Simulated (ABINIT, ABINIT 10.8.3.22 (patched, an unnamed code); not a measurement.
**BN (P6_3mc): one start, several treatments of the self-energy**

Wanted: the gap of BN (P6_3mc) under several approximations, with cost.

Main program and level: ABINIT 10.8.3.22 (patched build); PBEsol and many-body steps on it, plane waves.

Most raw output is cut from this account.

The database entry behind the starting cell has ideal inner coordinates that were not refined, so it need not match the best structure at ambient conditions.

## (1) Starting point

The structure is hexagonal, space group P6_3mc (No. 186). Conventional cell: a = 2.536 Å, b = 2.536 Å, c = 4.199 Å, α = 90.00°, β = 90.00°, γ = 120.00°. Nearest to B lie 4 N at 1.56 to 1.57 Å. Nearest to N lie 4 B at 1.56 to 1.57 Å. Farther neighbours and most contacts between anions are not listed.

Coordinates:

```cif
data_structure
_symmetry_space_group_name_H-M 'P 1'
_symmetry_Int_Tables_number 1
_cell_length_a 2.5360
_cell_length_b 2.5360
_cell_length_c 4.1990
_cell_angle_alpha 90.000
_cell_angle_beta 90.000
_cell_angle_gamma 120.000
_cell_volume 23.39
loop_
_atom_site_label
_atom_site_type_symbol
_atom_site_fract_x
_atom_site_fract_y
_atom_site_fract_z
_atom_site_occupancy
B1 B 0.66667 0.33333 0.00000 1
B2 B 0.33333 0.66667 0.50000 1
N3 N 0.66667 0.33333 0.37500 1
N4 N 0.33333 0.66667 0.87500 1
```

The cell and positions come from the Crystallography Open Database and are kept as given unless a step says otherwise. This is not the form that BN usually takes at ambient conditions.

## (2) Empty states on the mesh, 3×3×2 mesh, 49 bands

This step: ABINIT 10.8.3.22 (patched build); DFT, PBEsol, plane waves, norm-conserving pseudopotentials.

The sums over transitions need many empty states on a uniform mesh; this step solves for them.

run.abi reads:

```
acell 3*1.0 Angstrom
rprim 
  2.536000000002 -0.000000000000 0.000000000000
  -1.268000000000 2.196240423999 0.000000000000
  0.000000000000 0.000000000000 4.199000000000
ntypat 2
znucl 5 7
natom 4
typat 1 1 2 2
xred 
  0.666666666667 0.333333333333 0.000000000000
  0.333333333333 0.666666666667 0.500000000000
  0.666666666667 0.333333333333 0.375000000000
  0.333333333333 0.666666666667 0.875000000000
pp_dirpath "pseudos"
pseudos "B.upf, N.upf"
ecut 36
ngkpt 3 3 2
nshiftk 1
shiftk 0 0 0
kptopt 1
chksymbreak 0
iscf -2
irdden 1
istwfk *1
nband 49
nbdbuf 4
tolwfr 1e-09
nstep 60
prtvol 0
indata_prefix "in"
outdata_prefix "out"
tmpdata_prefix "tmp"
```

The run is started by

```sh
> abinit run.abi > log
```

The job ended after 9.1 s (1 MPI rank of Arm Neoverse V1, shared host; peak memory 0.06 GiB).

This step gave:

- gap: 5.041 eV
- k of the valence top: 0, 0, 0
- k of the conduction bottom: 0.3333, 0.3333, 0
- least direct gap: 8.446 eV
- k points computed: 6
- lowest point of the top converged band, above the valence top: 63.4194 eV

On this mesh the gap is 5.041 eV.

The density comes from a self-consistent run that is not shown.

## (3) Screening, 3×3×2 mesh, 23 bands, screening to 114.3 eV

The RPA dielectric matrix is built and inverted for each q.

This step: RPA screening on PBEsol, plane waves, norm-conserving pseudopotentials.

Changes to run.abi since step 2:

```diff
@@ -22,10 +22,11 @@
 chksymbreak 0
-iscf -2
-irdden 1
 istwfk *1
-nband 49
-nbdbuf 4
-tolwfr 1e-09
-nstep 60
-prtvol 0
+occopt 1
+irdwfk 1
+optdriver 3
+nband 23
+ecuteps 4.2
+inclvkb 2
+awtr 1
+symchi 1
 indata_prefix "in"
```

The run is started by

```sh
> abinit run.abi > log
```

Run time: 2.5 s. Hardware: 1 MPI rank; peak memory 0.08 GiB.

This step gave:

```yaml
eps_infinity_with_local_fields_on_this_mesh_along_the_program_s_q_direction: 5.196
the_same_without_local_fields: 5.472
plasma_frequency: 30.71 eV
plane_waves_in_the_screening_matrix: 67
```

Local fields lower ε∞ by 5 %. On a Γ-centred mesh this coarse the value itself is usually too large, while a short band sum pulls it down.

## (4) G0W0, Godby-Needs plasmon pole

The self-energy is evaluated for the states that the input lists, and the levels follow from it, in one-shot runs by the linearised quasiparticle equation.

This step: G0W0 on PBEsol, plane waves, norm-conserving pseudopotentials.

Changes to run.abi since step 3:

```diff
@@ -25,8 +25,17 @@
 irdwfk 1
-optdriver 3
+optdriver 4
 nband 23
+gwcalctyp 0
+ecutsigx 36
+symsigma 1
+nkptgw 2
+kptgw 
+  0.0000000000 0.0000000000 0.0000000000
+  0.3333333333 0.3333333333 0.0000000000
+bdgw 
+  7 10
+  7 11
 ecuteps 4.2
-inclvkb 2
-awtr 1
-symchi 1
+irdscr 1
+ppmodel 1
 indata_prefix "in"
```

The run is started by

```sh
> abinit run.abi > log
```

It took 2.3 s on 1 MPI rank; peak memory 0.09 GiB.

This step gave:

* G0W0 gap on the points computed: 6.619 eV
* starting gap on the mesh: 5.041 eV
* k of the valence top: 0, 0, 0
* k of the conduction bottom: 0.3333, 0.3333, 0
* Z at the valence top: 0.835
* Z at the conduction bottom: 0.866
* least direct G0W0 gap on the computed points: 10.57 eV

The gap on the mesh goes from 5.04 eV to 6.62 eV, a correction of +1.58 eV.

## (5) G0W0, Hybertsen-Louie plasmon pole

Changes to run.abi since step 4:

```diff
@@ -39,3 +39,3 @@
 irdscr 1
-ppmodel 1
+ppmodel 2
 indata_prefix "in"
```

The run is started by

```sh
> abinit run.abi > log
```

Elapsed: 2.3 s, on 1 MPI rank; peak memory 0.09 GiB.

This step gave:

| Item | Value |
| --- | --- |
| G0W0 gap on the points computed | 6.651 eV |
| starting gap on the mesh | 5.041 eV |
| k of the valence top | 0, 0, 0 |
| k of the conduction bottom | 0.3333, 0.3333, 0 |
| Z at the valence top | 0.867 |
| Z at the conduction bottom | 0.887 |
| least direct G0W0 gap on the computed points | 10.73 eV |

Against G0W0 in ABINIT (3×3×2 mesh, 23 bands, screening to 114.3 eV, Godby-Needs plasmon pole), the gap moves by +0.032 eV.

## (6) G0W0, Engel-Farid plasmon pole

Changes to run.abi since step 5:

```diff
@@ -39,3 +39,3 @@
 irdscr 1
-ppmodel 2
+ppmodel 4
 indata_prefix "in"
```

The run is started by

```sh
> abinit run.abi > log
```

Run time: 2.1 s. Hardware: 1 MPI rank; peak memory 0.09 GiB.

Numbers from this step:

* G0W0 gap on the points computed: 6.597 eV
* starting gap on the mesh: 5.041 eV
* k of the valence top: 0, 0, 0
* k of the conduction bottom: 0.3333, 0.3333, 0
* least direct G0W0 gap on the computed points: 10.61 eV

Against G0W0 in ABINIT (3×3×2 mesh, 23 bands, screening to 114.3 eV, Godby-Needs plasmon pole), the gap moves by −0.022 eV.

## (7) One-shot COHSEX

This step: one-shot COHSEX on PBEsol, plane waves, norm-conserving pseudopotentials.

Changes to run.abi since step 6:

```diff
@@ -27,3 +27,3 @@
 nband 23
-gwcalctyp 0
+gwcalctyp 7
 ecutsigx 36
@@ -39,3 +39,2 @@
 irdscr 1
-ppmodel 4
 indata_prefix "in"
```

The run is started by

```sh
> abinit run.abi > log
```

It took 2 s on 1 MPI rank; peak memory 0.09 GiB.

Numbers from this step:

```
quasiparticle gap on the points computed              : 7.262 eV
starting gap on the mesh                              : 5.041 eV
k of the valence top                                  : 0, 0, 0
k of the conduction bottom                            : 0.3333, 0.3333, 0
least direct quasiparticle gap on the computed points : 11.06 eV
```

Against G0W0 in ABINIT (3×3×2 mesh, 23 bands, screening to 114.3 eV, Godby-Needs plasmon pole), the gap moves by +0.643 eV.

## (8) One-shot Hartree-Fock

This step: one-shot Hartree-Fock on PBEsol, plane waves, norm-conserving pseudopotentials.

Changes to run.abi since step 7:

```diff
@@ -26,4 +26,4 @@
 optdriver 4
-nband 23
-gwcalctyp 7
+nband 12
+gwcalctyp 5
 ecutsigx 36
@@ -37,4 +37,4 @@
   7 11
-ecuteps 4.2
-irdscr 1
+ixc_sigma 40
+fftgw 31
 indata_prefix "in"
```

The run is started by

```sh
> abinit run.abi > log
```

Elapsed: 1.9 s, on 1 MPI rank; peak memory 0.09 GiB.

Numbers from this step:

```
quasiparticle gap on the points computed              : 14.40 eV
starting gap on the mesh                              : 5.041 eV
k of the valence top                                  : 0, 0, 0
k of the conduction bottom                            : 0.3333, 0.3333, 0
least direct quasiparticle gap on the computed points : 18.96 eV
```

Against G0W0 in ABINIT (3×3×2 mesh, 23 bands, screening to 114.3 eV, Godby-Needs plasmon pole), the gap moves by +7.786 eV.

## (9) Screening, 3×3×2 mesh, 23 bands, screening to 114.3 eV

This step: RPA screening on PBEsol, plane waves, norm-conserving pseudopotentials.

Changes to run.abi since step 8:

```diff
@@ -25,16 +25,14 @@
 irdwfk 1
-optdriver 4
-nband 12
-gwcalctyp 5
-ecutsigx 36
-symsigma 1
-nkptgw 2
-kptgw 
-  0.0000000000 0.0000000000 0.0000000000
-  0.3333333333 0.3333333333 0.0000000000
-bdgw 
-  7 10
-  7 11
-ixc_sigma 40
-fftgw 31
+optdriver 3
+nband 23
+ecuteps 4.2
+inclvkb 2
+awtr 1
+symchi 1
+gwcalctyp 2
+nfreqre 16
+freqremax 40 eV
+nfreqim 8
+spmeth 1
+nomegasf 120
 indata_prefix "in"
```

The run is started by

```sh
> abinit run.abi > log
```

Run time: 2.8 s. Hardware: 1 MPI rank; peak memory 0.08 GiB.

Numbers from this step:

```
ε∞ with local fields, on this mesh, along the program's q direction : 5.197
the same without local fields                                       : 5.473
plasma frequency                                                    : 30.71 eV
plane waves in the screening matrix                                 : 67
```

## (10) G0W0, contour deformation

This step: G0W0 on PBEsol, plane waves, norm-conserving pseudopotentials.

Changes to run.abi since step 9:

```diff
@@ -25,14 +25,16 @@
 irdwfk 1
-optdriver 3
+optdriver 4
 nband 23
+gwcalctyp 2
+ecutsigx 36
+symsigma 1
+nkptgw 2
+kptgw 
+  0.0000000000 0.0000000000 0.0000000000
+  0.3333333333 0.3333333333 0.0000000000
+bdgw 
+  7 10
+  7 11
 ecuteps 4.2
-inclvkb 2
-awtr 1
-symchi 1
-gwcalctyp 2
-nfreqre 16
-freqremax 40 eV
-nfreqim 8
-spmeth 1
-nomegasf 120
+irdscr 1
 indata_prefix "in"
```

The run is started by

```sh
> abinit run.abi > log
```

The job ended after 2.2 s (1 MPI rank; peak memory 0.1 GiB).

This step gave:

```yaml
g0w0_gap_on_the_points_computed: 6.635 eV
starting_gap_on_the_mesh: 5.041 eV
k_of_the_valence_top: 0, 0, 0
k_of_the_conduction_bottom: 0.3333, 0.3333, 0
least_direct_g0w0_gap_on_the_computed_points: 10.57 eV
```

Against G0W0 in ABINIT (3×3×2 mesh, 23 bands, screening to 114.3 eV, Godby-Needs plasmon pole), the gap moves by +0.016 eV.

## (11) Side by side

Times are wall times on 1 MPI rank of Arm Neoverse V1, shared host, good to a factor of about two. A run's time includes the screening step that it read.

| run | mesh | bands | screening cutoff (eV) | DFT gap (eV) | gap on the mesh (eV) | direct (eV) | ε∞ used | time |
| --- | --- | --- | --- | --- | --- | --- | --- | --- |
| G0W0, Godby-Needs plasmon pole | 3×3×2 | 23 | 114.3 | 5.041 | 6.619 | 10.569 | 5.20 | 4.8 s |
| G0W0, Hybertsen-Louie plasmon pole | 3×3×2 | 23 | 114.3 | 5.041 | 6.651 | 10.732 | 5.20 | 4.8 s |
| G0W0, Engel-Farid plasmon pole | 3×3×2 | 23 | 114.3 | 5.041 | 6.597 | 10.608 | 5.20 | 4.6 s |
| one-shot COHSEX | 3×3×2 | 23 | 114.3 | 5.041 | 7.262 | 11.064 | 5.20 | 4.5 s |
| one-shot Hartree-Fock | 3×3×2 | - | - | 5.041 | 14.405 | 18.963 | - | 1.9 s |
| G0W0, contour deformation | 3×3×2 | 23 | 114.3 | 5.041 | 6.635 | 10.575 | 5.20 | 4.9 s |

## (12) Results

| Property | Result |
| --- | --- |
| G0W0, Godby-Needs plasmon pole | 6.619 eV |
| G0W0, Hybertsen-Louie plasmon pole | 6.651 eV |
| G0W0, Engel-Farid plasmon pole | 6.597 eV |
| one-shot COHSEX | 7.262 eV |
| one-shot Hartree-Fock | 14.405 eV |
| G0W0, contour deformation | 6.635 eV |
| known limits | not at the basis limit; coarse k mesh |

What this shows: G0W0, Hybertsen-Louie plasmon pole: +0.032 eV against G0W0, Godby-Needs plasmon pole. G0W0, Engel-Farid plasmon pole: −0.022 eV against G0W0, Godby-Needs plasmon pole. One-shot COHSEX: +0.643 eV against G0W0, Godby-Needs plasmon pole. One-shot Hartree-Fock: +7.786 eV against G0W0, Godby-Needs plasmon pole. G0W0, contour deformation: +0.016 eV against G0W0, Godby-Needs plasmon pole. Bare exchange alone opens the gap to 14.40 eV; against G0W0, correlation takes back 7.79 eV. Static COHSEX lies above G0W0: it lacks the factor Z and overstates the Coulomb hole of the filled states. Bands and cutoff are finite, so the gap is not at the basis limit. The miss can reach some tenths of an eV and take either sign; the mesh is an error of its own. In the G0W0 runs levels were corrected at 2 k points alone, so a gap called «on the mesh» is the least over those, and an edge elsewhere would be missed. The 3×3×2 mesh is coarse for this cell, which bears on the long-range parts of exchange and screening.

[Paths, hosts, dates, memory and timing lines, banners, echoed tables and standing remarks are left out of the program output.]

[Logs are printed without paths, hosts, clocks, repeated set-up lines and the standing remarks that a program may print on its own settings, such as how far it seeks lower states.]

[Runs of the session that timed out or met a known fault of the program may be left out.]

[Hosts, paths, dates, database ids (printed as entryN), source tags and the programs' standing remarks are cut or masked in the printed files.]

[G0W0 gaps are taken among the corrected bands and points alone; a level outside them can change the order at an edge.]

[Where the unnamed code stands beside ABINIT at settings called matched, ABINIT's density can come from a denser mesh and the files from another edition; pairs whose starting gaps differed by over 0.03 eV were left out, so agreement reads better than it is.]
